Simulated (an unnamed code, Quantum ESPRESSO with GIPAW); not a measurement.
# Assigning the 17O lines of Li2CO3 (Zabuyelite)

The values are calculated: DFT, PBEsol, plane-wave PAW (pslibrary 1.0.0 recipes), scalar-relativistic, GIPAW shieldings (Quantum ESPRESSO with GIPAW, a patched development version); field gradients by the unnamed code. Shieldings are without the macroscopic shape term, which is common to all sites.

```
CELL_PARAMETERS angstrom
4.17965 -2.48625 0.00000
4.17965 2.48625 0.00000
-2.60250 0.00000 5.62459
ATOMIC_POSITIONS crystal
O 0.08186 0.21226 0.31272
O 0.78774 0.91814 0.18728
O 0.91814 0.78774 0.68728
O 0.21226 0.08186 0.81272
O 0.32249 0.67751 0.25000
O 0.67751 0.32249 0.75000
C 0.06574 0.93426 0.25000
C 0.93426 0.06574 0.75000
Li 0.64583 0.74934 0.83587
Li 0.25066 0.35417 0.66413
Li 0.35417 0.25066 0.16413
Li 0.74934 0.64583 0.33587
```

The cell is an entry of the Crystallography Open Database. The coordinates shown are those after relaxation (atoms relaxed).

The O sites:

```csv
site,atom no.,atoms in cell,site symmetry,surroundings,bonds (Å)
O(1),1,4,1,bound to CLi3,1.30 to 2.01
O(2),5,2,2,bound to CLi2,1.28 to 1.89
```

The lines to be assigned:

```csv
line,σ_iso (ppm),relative area,span (ppm),skew,|C_Q| (MHz),η_Q
A,91.2,2,202.0,-0.36,7.48,0.91
B,69.6,1,247.5,-0.03,7.22,0.95
```

Simulated spectrum: 17O fast MAS, 11.7 T (67.6 MHz), central transition to second order, lines broadened by 3.3 ppm; the axis counts ppm from the isotropic position of the most shielded site, as −Δσ; rigid lattice, with dipolar and J couplings and satellite transitions left out.

offset (ppm), intensity and a bar:
```
     44.0       0.00 
     35.4       0.00 
     26.9       0.00 
     18.3       0.11 ###
     10.4       0.12 ####
      1.9       0.15 ####
     -6.7       0.34 ##########
    -14.6       0.36 ###########
    -23.1       0.39 ############
    -31.6       0.42 #############
    -39.5       0.46 ##############
    -48.1       0.50 ###############
    -56.6       0.56 #################
    -65.2       0.68 ####################
    -73.1       0.88 ##########################
    -76.4       0.91 ###########################
    -81.6       0.83 #########################
    -90.2       0.81 ########################
    -96.1       0.97 #############################
    -98.1       0.92 ############################
   -104.6       1.00 ##############################
   -106.6       0.95 ############################
   -115.2       0.67 ####################
   -123.0       0.35 ##########
   -131.6       0.31 #########
   -140.1       0.29 #########
   -148.7       0.26 ########
   -156.6       0.25 ########
   -165.1       0.24 #######
   -173.7       0.19 ######
   -181.6       0.15 #####
   -190.1       0.14 ####
   -198.7       0.13 ####
   -206.5       0.06 ##
   -215.1       0.00 
   -223.6       0.00 
   -231.5       0.00
```

Most prominent maxima (ppm: height): -76.4: 0.91, -96.1: 0.97, -104.6: 1.00.

Q: Assign the lines to the sites.

The calculated assignment is A is O(1) (bound to CLi3); B is O(2) (bound to CLi2). The areas settle A and B, whose multiplicities are unique.

Wall times in the study that this comes from, which may hold more runs than are used here (PBEsol, Li2CO3, 12 atoms), on shared hosts:

| program | run | k-mesh | cutoff | hardware | runs | wall time |
| --- | --- | --- | --- | --- | --- | --- |
| unnamed code | relaxation of atoms | 4×4×3 | 420 eV | 8 threads of Arm Neoverse V1 | 1 | 3.6 s |
| unnamed code | SCF and fields at the nuclei | 4×4×3 | 420 eV | 8 threads of Arm Neoverse V1 | 1 | 1.2 s |

Each time is that of one step. Some steps read the files of earlier runs, which need not all be listed here.

[Banner, clock, file and message-heading lines were taken out of the pw.x and gipaw.x logs.]

[Logs are printed without paths, hosts, clocks, repeated set-up lines and the standing remarks that a program may print on its own settings, such as how far it seeks lower states.]

[Hosts, paths, dates, database ids (printed as entryN), source tags and the programs' standing remarks are cut or masked in the printed files.]

[This study's Quantum ESPRESSO runs used a patched development version (8.0dev).]
